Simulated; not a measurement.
**CeTe: which magnetic order is lowest**

A self-consistent run ends on one state, which hangs on the start. Several orders of CeTe are therefore started and their energies compared.

Main program and level: unnamed code; PBE with U = 6 eV on Ce f; plane-wave spin-polarised DFT, collinear, default PAW files, self-consistent single point.

In doubt: a part-filled 4f shell, where there is one, can sit in one of many states, so energies may not be the lowest and differences between runs may mislead.

## 1. The starting structure

It takes space group Fm-3m (No. 225, cubic). The conventional cell has a = 6.346 Å, b = 6.346 Å, c = 6.346 Å, α = 90.00°, β = 90.00°, γ = 90.00°. Nearest to Ce lie 6 Te at 3.17 Å. Nearest to Te lie 6 Ce at 3.17 Å. Farther neighbours and most contacts between anions are not listed.

## 2. Order 1, typed as ferro +

The density is converged from the given moments; the state reached depends on that start.

All moments start parallel, the simplest order.

The input, input.yaml:

```yaml
crystal:
  lattice:
    - [0.0, 3.173, 3.173]
    - [3.173, 0.0, 3.173]
    - [3.173, 3.173, 0.0]
  atoms:
    - { symbol: Ce, position: [0.0, 0.0, 0.0], spin: 1.0 }
    - { symbol: Te, position: [0.5, 0.5, 0.5] }
magnetization:
  spin_polarized: true
kpoints:
  mp_grid: { grid: [8, 8, 8] }
hamiltonian:
  xc: pbe
  hubbard: { sites: [{ species: Ce, l: f, u_eff: 6.0 }] }
scf:
  occupations: { method: fermi_dirac, width: 0.05 }
  lower_state_search: "off"
checkpoint:
  write: ground.run
  compress: false
  write_wavefunctions: false
  write_every: 100000
```

Command:

```
dft run input.yaml --threads 2 --pin off --max-ram 5120MiB --backend cpu --events-out ev --progress --plain --runs-dir out
```

Numbers of over 12 decimals in the logs are rounded to 6 here.

What it wrote:

```text
Ce: projections on atomic orbitals take those of the free atom [Kr 4d10] 4f1 5s2 5p6 5d1 6s2, of charge +0.00 (hamiltonian.pseudopotentials.projection_atoms); the dataset's partial waves leave at most 1.4e-5 of an orbital's norm unspanned inside its sphere
Te: projections on atomic orbitals take those of the free atom [Kr] 4d10 5s2 5p4, of charge +0.00 (hamiltonian.pseudopotentials.projection_atoms); the dataset's partial waves leave at most 7.8e-6 of an orbital's norm unspanned inside its sphere
band count auto-derived: 24, from the close of a first SCF at 19 (N_el = 28.0; filled up to band 14; 19 by the electrons, moments and atoms)
Engine: dft, aarch64-unknown-linux-gnu
Pseudopotentials: kind: paw
Pseudopotential: Ce, paw, valence charge 12, recommended cutoff 420 eV (normal), Ce.paw
Pseudopotential: Te, paw, valence charge 16, recommended cutoff 420 eV (normal), Te.paw
Functional definition: PBE
  parameter kappa = 0.804
  parameter beta = 0.066725
  exchange = pbe_x(kappa = kappa, mu = beta*pi^2/3)
  correlation = pbe_c(beta = beta)
Crystal: 2 atoms, lattice volume = 63.891 Å³
Basis set: ecut = 420 eV, 1243 PW (Γ)
Bands: 19, of which v1, the nominal top of the filled ones, is band 14 counted from 1 (13 counted from 0)
Symmetry: 48 space group operations
Space group: Fm-3m (ITA 225), of the structure as read, at distance tolerance 4.0e-5 Å
Magnetic group: BNS 225.116 (UNI 1618), of the structure as read, at distance tolerance 4.0e-5 Å
k-points: 29 of 512
Non-local potential: Ce, projectors of the file, l = 0: 3, l = 1: 2, l = 2: 2, l = 3: 3
Non-local potential: Te, projectors of the file, l = 0: 2, l = 1: 2, l = 2: 2, l = 3: 2
PAW form: soft (Blöchl's): semilocal exchange-correlation on the pseudo side does not see the compensation charge
PAW one-centre angular grid: Ce, 590 points (default); XC on 64 Gauss nodes
PAW one-centre angular grid: Te, 590 points (default); XC on 64 Gauss nodes
Initial density: superposition of atomic densities (chi_scale 0.1, normalization cell, long waves kept (reshape's long-wave potential 0.00 eV rms))
Starting moments: Σ|m| = 1 μB on 1 of 2 sites
Initial wavefunctions: pseudopotential atomic-orbital guess
Functional: x = pbe(κ = 0.804, μ = 0.219515), c = pbe(β = 0.066725)
SCF iter   1: F=—  HF=-13559.190056 eV  |F-HF|=—  |Δ(HF+E_count)|=         —  Δρ=8.83e-2 (↑8.83e-2 ↓8.35e-2)  dr2=1.02e1  dr2_m=1.61e-1  M=0.329 μB ∫|m|=0.346 μB  β_m=0.30  ethr=3.10e-3  ⟨swp⟩=5.9  Hψ=5724  notcnv=0
preconditioner: auto → Kerker (q_TF=auto, 2.378 Å⁻¹)  [metal: Δε(μ)=0.009 eV  Ē_g=7.196 eV  σ=0.050 eV  W_gap=0.04  n_scr=14 (ndim 8)  ℏωp=14.7 eV  f_vac=0.002  D(μ)=2.12/eV (n_scr^D=14)]
spin=Collinear: Kerker preconditioning applied to the charge; magnetization (m = ρ↑ − ρ↓) channel mixes plain (no charge-response kernel on spin).
SCF iter   2: F=—  HF=-13556.643920 eV  |F-HF|=—  |Δ(HF+E_count)|=    2.55e0  Δρ=6.08e-2 (↑6.08e-2 ↓6.00e-2)  dr2=4.83e0  dr2_m=7.58e-2  M=0.321 μB ∫|m|=0.340 μB  β_m=0.30  ethr=3.10e-3  ⟨swp⟩=5.3  Hψ=2997  notcnv=0  defer=4
SCF iter   3: F=—  HF=-13560.250087 eV  |F-HF|=—  |Δ(HF+E_count)|=    3.61e0  Δρ=2.85e-1 (↑2.85e-1 ↓2.45e-2)  dr2=5.96e1  dr2_m=1.10e1  M=2.762 μB ∫|m|=2.904 μB  β_m=1.00  ethr=3.10e-3  ⟨swp⟩=9.3  Hψ=6109  notcnv=1  defer=15
SCF iter   4: F=—  HF=-13559.149731 eV  |F-HF|=—  |Δ(HF+E_count)|=    1.10e0  Δρ=2.49e-1 (↑2.49e-1 ↓6.50e-2)  dr2=6.25e1  dr2_m=6.15e0  M=3.205 μB ∫|m|=3.373 μB  β_m=1.00  ethr=3.10e-3  ⟨swp⟩=4.3  Hψ=3074  notcnv=0  defer=3
SCF iter   5: F=—  HF=-13560.413458 eV  |F-HF|=—  |Δ(HF+E_count)|=    1.26e0  Δρ=2.19e-1 (↑2.19e-1 ↓7.09e-2)  dr2=5.48e1  dr2_m=4.28e0  M=3.134 μB ∫|m|=3.284 μB  β_m=1.00  ethr=3.10e-3  ⟨swp⟩=4.2  Hψ=3020  notcnv=0  defer=9
SCF iter   6: F=—  HF=-13580.416309 eV  |F-HF|=—  |Δ(HF+E_count)|=    2.00e1  Δρ=6.01e-1 (↑6.01e-1 ↓1.05e-1)  dr2=3.43e2  dr2_m=4.04e1  M=6.778 μB ∫|m|=6.778 μB  β_m=1.00  ethr=3.10e-3  ⟨swp⟩=5.9  Hψ=4353  notcnv=1  defer=29
SCF iter   7: F=—  HF=-13553.990211 eV  |F-HF|=—  |Δ(HF+E_count)|=    2.64e1  Δρ=1.67e-1 (↑1.67e-1 ↓7.94e-2)  dr2=3.51e1  dr2_m=2.99e0  M=3.043 μB ∫|m|=3.128 μB  β_m=0.30  ethr=3.10e-3  ⟨swp⟩=7.4  Hψ=4819  notcnv=0  defer=6
SCF iter   8: F=—  HF=-13551.908062 eV  |F-HF|=—  |Δ(HF+E_count)|=    2.08e0  Δρ=5.90e-2 (↑5.90e-2 ↓5.85e-2)  dr2=4.50e0  dr2_m=1.02e0  M=2.000 μB ∫|m|=2.221 μB  β_m=0.30  ethr=3.10e-3  ⟨swp⟩=5.2  Hψ=3552  notcnv=0  defer=45
SCF iter   9: F=—  HF=-13557.498877 eV  |F-HF|=—  |Δ(HF+E_count)|=    5.59e0  Δρ=1.74e-1 (↑1.74e-1 ↓5.76e-2)  dr2=3.38e1  dr2_m=2.80e0  M=2.920 μB ∫|m|=3.053 μB  β_m=1.00  ethr=3.10e-3  ⟨swp⟩=6.7  Hψ=3818  notcnv=0  defer=45
SCF iter  10: F=—  HF=-13552.972367 eV  |F-HF|=—  |Δ(HF+E_count)|=    4.53e0  Δρ=3.90e-2 (↑3.22e-2 ↓3.90e-2)  dr2=3.84e-1  dr2_m=5.78e-1  M=1.846 μB ∫|m|=1.923 μB  β_m=0.30  ethr=3.10e-3  ⟨swp⟩=7.0  Hψ=3977  notcnv=0  defer=43
[...]
spin-set hold released at iteration 19 (site moments' squared step at or under half its running peak, from the soft ceiling on): the magnetisation degrees of freedom join the quasi-Newton model from the next iteration; the mixer history was flushed
[...]
SCF iter  24: F=—  HF=-13555.897288 eV  |F-HF|=—  |Δ(HF+E_count)|=   5.38e-3  Δρ=1.72e-2 (↑1.72e-2 ↓1.81e-3)  dr2=1.90e-1  dr2_m=4.38e-2  M=1.293 μB ∫|m|=1.336 μB  β_m=0.77  ethr=4.18e-5  ⟨swp⟩=3.6  Hψ=1591  notcnv=0  defer=15
SCF iter  25: F=—  HF=-13555.888117 eV  |F-HF|=—  |Δ(HF+E_count)|=   9.17e-3  Δρ=1.07e-2 (↑1.07e-2 ↓1.32e-3)  dr2=7.17e-2  dr2_m=1.79e-2  M=1.262 μB ∫|m|=1.305 μB  β_m=0.42  ethr=4.18e-5  ⟨swp⟩=5.6  Hψ=2393  notcnv=0  defer=24
SCF iter  26: F=—  HF=-13555.884050 eV  |F-HF|=—  |Δ(HF+E_count)|=   4.07e-3  Δρ=6.15e-3 (↑6.15e-3 ↓9.28e-4)  dr2=2.37e-2  dr2_m=5.90e-3  M=1.244 μB ∫|m|=1.285 μB  β_m=0.39  ethr=4.18e-5  ⟨swp⟩=4.9  Hψ=1974  notcnv=0  defer=24
SCF iter  27: F=—  HF=-13555.882614 eV  |F-HF|=—  |Δ(HF+E_count)|=   1.44e-3  Δρ=2.67e-3 (↑2.67e-3 ↓5.30e-4)  dr2=4.42e-3  dr2_m=1.13e-3  M=1.231 μB ∫|m|=1.272 μB  β_m=0.68  ethr=4.18e-5  ⟨swp⟩=3.9  Hψ=1687  notcnv=0  defer=23
SCF iter  28: F=—  HF=-13555.882479 eV  |F-HF|=—  |Δ(HF+E_count)|=   1.35e-4  Δρ=1.87e-4 (↑1.87e-4 ↓1.19e-4)  dr2=1.75e-5  dr2_m=9.47e-6  M=1.226 μB ∫|m|=1.268 μB  β_m=0.84  ethr=1.58e-5  ⟨swp⟩=3.8  Hψ=1621  notcnv=0  defer=21
SCF iter  29: F=—  HF=-13555.882508 eV  |F-HF|=—  |Δ(HF+E_count)|=   2.90e-5  Δρ=1.57e-4 (↑1.57e-4 ↓4.17e-5)  dr2=1.72e-5  dr2_m=3.96e-6  M=1.229 μB ∫|m|=1.272 μB  β_m=0.92  ethr=6.26e-8  ⟨swp⟩=3.0  Hψ=1965  notcnv=0  defer=19
SCF iter  30: F=-13555.882509 eV  HF=-13555.882509 eV  |F-HF|=2.28e-8  |Δ(HF+E_count)|=   1.37e-6  Δρ=6.26e-6 (↑6.26e-6 ↓4.51e-6)  dr2=4.23e-8  dr2_m=8.90e-9  M=1.229 μB ∫|m|=1.272 μB  ethr=3.57e-10  ⟨swp⟩=9.4  Hψ=7574  notcnv=0
SCF 1, on 19 bands, converged in 30 iterations: F = -13555.882509 eV; the run's SCF on all bands comes behind
  greatest PAW one-centre occupation: 0.998 electrons in one spin orbital (limit 2), on the Te atom at site 1 (counted from 0), in its partial waves of l = 2
The result of the SCF on 19 bands, without forces or a stress, told ahead of the SCF on all bands, whose result is the run's:
SCF converged after 30 iterations
Magnetization: 1.2289 μB (14.6145 up, 13.3855 down)
Absolute magnetization: 1.2726 μB (∫|ρ↑−ρ↓|, with the PAW one-centre terms)
Spin contamination: 0.0385 ħ² per cell (⟨S²⟩ above its minimum at these occupations)
Per-site moments (μB) at R_I (Å): [(1.067677, 1.3088625), (-0.016650, 1.3088625)]
Free energy (F): -13555.882509 eV
Harris-Foulkes:  -13555.882509 eV  (|F-HF|=2.28e-8)
Internal energy: -13555.820518 eV  (E = F + TS)
E sigma→0 (E₀):  -13555.851514 eV
Entropy (-TS):   -0.061991 eV (-30.996 meV/atom)
Fermi energy:    12.371346 eV
--- Per-component energies (eV) ---
  E_band       = -257.878970
  E_kinetic    = 550.395548
  E_local      = -1665.692631  (includes V_loc(G=0)·N_el)
  E_nonlocal   = -348.947976
  E_hartree    = 951.677683
  E_xc         = -347.395689
  E_vxc        = -351.873736  (∫ρ·V_xc dr)
  E_hubbard    = 2.198475  (on-site DFT+U / exact-exchange correction)
  E_vhub       = 1.078989  (the Hubbard potential's part of the band-sum identity)
  E_paw        = -10142.603920  (= ΣΔE_a)
  E_vpaw       = -346.192548  (= ΣTr[D̂ρ^β])
  E_aug_tail   = -0.000230  (compensation charges beyond the density's cutoff)
  E_ewald      = -2555.451779
  E_smearing   = -0.061991  (= −TS)
  E_closure    = 0.000000  (closes the sum)
  Σ components = -13555.882509   (vs F -13555.882509, Δ=0.00e0)
--- Band table (eV; the first three rows and the last of 58) ---
  k-point 0 ↑: bands = [... 10 lower, 9.9729, 9.9729, 9.9729, 12.0838, 12.0838, 12.0838, 12.7158, 12.7158, ... 1 higher]
  k-point 1 ↑: bands = [... 10 lower, 9.2853, 9.5868, 9.5868, 12.0641, 12.2558, 12.2558, 12.5949, 12.5949, ... 1 higher]
  k-point 2 ↑: bands = [... 10 lower, 8.1089, 8.9388, 8.9388, 12.0988, 12.4242, 12.4242, 12.9385, 12.9385, ... 1 higher]
  k-point 28 ↓: bands = [... 10 lower, 8.2734, 8.7219, 8.7219, 13.2256, 13.2256, 14.7483, 15.1308, 15.2056, ... 1 higher]
Bands: 24, of which v1, the nominal top of the filled ones, is band 14 counted from 1 (13 counted from 0)
Initial density: handed on by an earlier stage of this run
Starting moments: Σ|m| = 1 μB on 1 of 2 sites; this step starts from the density that it was given
iter 1 solved again at ethr=2.07e-7 eV; its pass at ethr=3.10e-3 eV (dr2=5.79e-5 eV) is discarded
SCF iter   1: F=—  HF=-13555.882509 eV  |F-HF|=—  |Δ(HF+E_count)|=         —  Δρ=6.08e-6 (↑6.08e-6 ↓4.52e-6)  dr2=4.24e-8  dr2_m=8.53e-9  M=1.229 μB ∫|m|=1.272 μB  β_m=0.30  ethr=2.07e-7  ⟨swp⟩=3.2  Hψ=10711  notcnv=0
eigensolver tolerance schedule: the retry pair's looser diagonalisation over-reported the residual by 1366.48 of it (diagonalisation noise at 0.10 of the residual, at the tolerance the schedule requests for it); recorded, not acted on — ethr = c·dr2/N_el stays at c = 1.0e-1
preconditioner: auto → Kerker (q_TF=auto, 2.378 Å⁻¹)  [metal: Δε(μ)=0.012 eV  Ē_g=7.026 eV  σ=0.050 eV  W_gap=0.06  n_scr=14 (ndim 8)  ℏωp=14.7 eV  f_vac=0.002  D(μ)=7.93/eV (n_scr^D=112)]
spin=Collinear: Kerker preconditioning applied to the charge; magnetization (m = ρ↑ − ρ↓) channel mixes plain (no charge-response kernel on spin).
SCF iter   2: F=-13555.882509 eV  HF=-13555.882509 eV  |F-HF|=1.89e-8  |Δ(HF+E_count)|=   2.89e-8  Δρ=3.67e-6 (↑3.14e-6 ↓3.67e-6)  dr2=2.78e-8  dr2_m=2.26e-9  M=1.229 μB ∫|m|=1.272 μB  ethr=1.51e-10  ⟨swp⟩=6.2  Hψ=5618  notcnv=0
SCF 2 converged in 2 iterations: F = -13555.882509 eV  dr2 = 2.78e-8
SCF converged after 32 iterations (30 of them on 19 bands)
Magnetization: 1.2289 μB (14.6145 up, 13.3855 down)
Absolute magnetization: 1.2727 μB (∫|ρ↑−ρ↓|, with the PAW one-centre terms)
Spin contamination: 0.0385 ħ² per cell (⟨S²⟩ above its minimum at these occupations)
Per-site moments (μB) at R_I (Å): [(1.067703, 1.3088625), (-0.016657, 1.3088625)]
Free energy (F): -13555.882509 eV
Harris-Foulkes:  -13555.882509 eV  (|F-HF|=1.89e-8)
Internal energy: -13555.820518 eV  (E = F + TS)
E sigma→0 (E₀):  -13555.851513 eV
Entropy (-TS):   -0.061992 eV (-30.996 meV/atom)
Fermi energy:    12.371314 eV
--- Per-component energies (eV) ---
  E_band       = -257.879248
  E_kinetic    = 550.395689
  E_local      = -1665.694873  (includes V_loc(G=0)·N_el)
  E_nonlocal   = -348.946239
  E_hartree    = 951.678583
  E_xc         = -347.395589
  E_vxc        = -351.873594  (∫ρ·V_xc dr)
  E_hubbard    = 2.198497  (on-site DFT+U / exact-exchange correction)
  E_vhub       = 1.079055  (the Hubbard potential's part of the band-sum identity)
  E_paw        = -10142.604577  (= ΣΔE_a)
  E_vpaw       = -346.193534  (= ΣTr[D̂ρ^β])
  E_aug_tail   = -0.000230  (compensation charges beyond the density's cutoff)
  E_ewald      = -2555.451779
  E_smearing   = -0.061992  (= −TS)
  E_closure    = -0.000000  (closes the sum)
  Σ components = -13555.882509   (vs F -13555.882509, Δ=0.00e0)
--- Band table (eV; the first three rows and the last of 58) ---
  k-point 0 ↑: bands = [... 10 lower, 9.9729, 9.9729, 9.9729, 12.0837, 12.0837, 12.0837, 12.7158, 12.7158, ... 6 higher]
  k-point 1 ↑: bands = [... 10 lower, 9.2853, 9.5869, 9.5869, 12.0641, 12.2557, 12.2557, 12.5949, 12.5949, ... 6 higher]
  k-point 2 ↑: bands = [... 10 lower, 8.1089, 8.9388, 8.9388, 12.0988, 12.4241, 12.4241, 12.9384, 12.9384, ... 6 higher]
  k-point 28 ↓: bands = [... 10 lower, 8.2734, 8.7219, 8.7219, 13.2256, 13.2256, 14.7483, 15.1308, 15.2055, ... 6 higher]
Occupation matrices written to <dir>
```

The job ended after 9.6 s (2 threads of Arm Neoverse V2, shared host; peak memory 0.39 GiB; 18 s of CPU time).

Site moment by atom:

```csv
atom,site moment (μB)
Ce1,1.07
Te2,-0.02
```

The run ends ferromagnetic, with moments up to 1.07 μB.

(Part 1 of 2 ends here.)

[Logs and program files are shortened in this print: banners, set-up blocks, solver, clock and traceback lines can be left out without a mark of their own.]

[Logs are printed without paths, hosts, clocks, repeated set-up lines and the standing remarks that a program may print on its own settings, such as how far it seeks lower states.]

[Hosts, paths, dates, database ids (printed as entryN), source tags and the programs' standing remarks are cut or masked in the printed files.]

[Where a cell is said to come from a database of computed structures, the database is the Materials Project.]
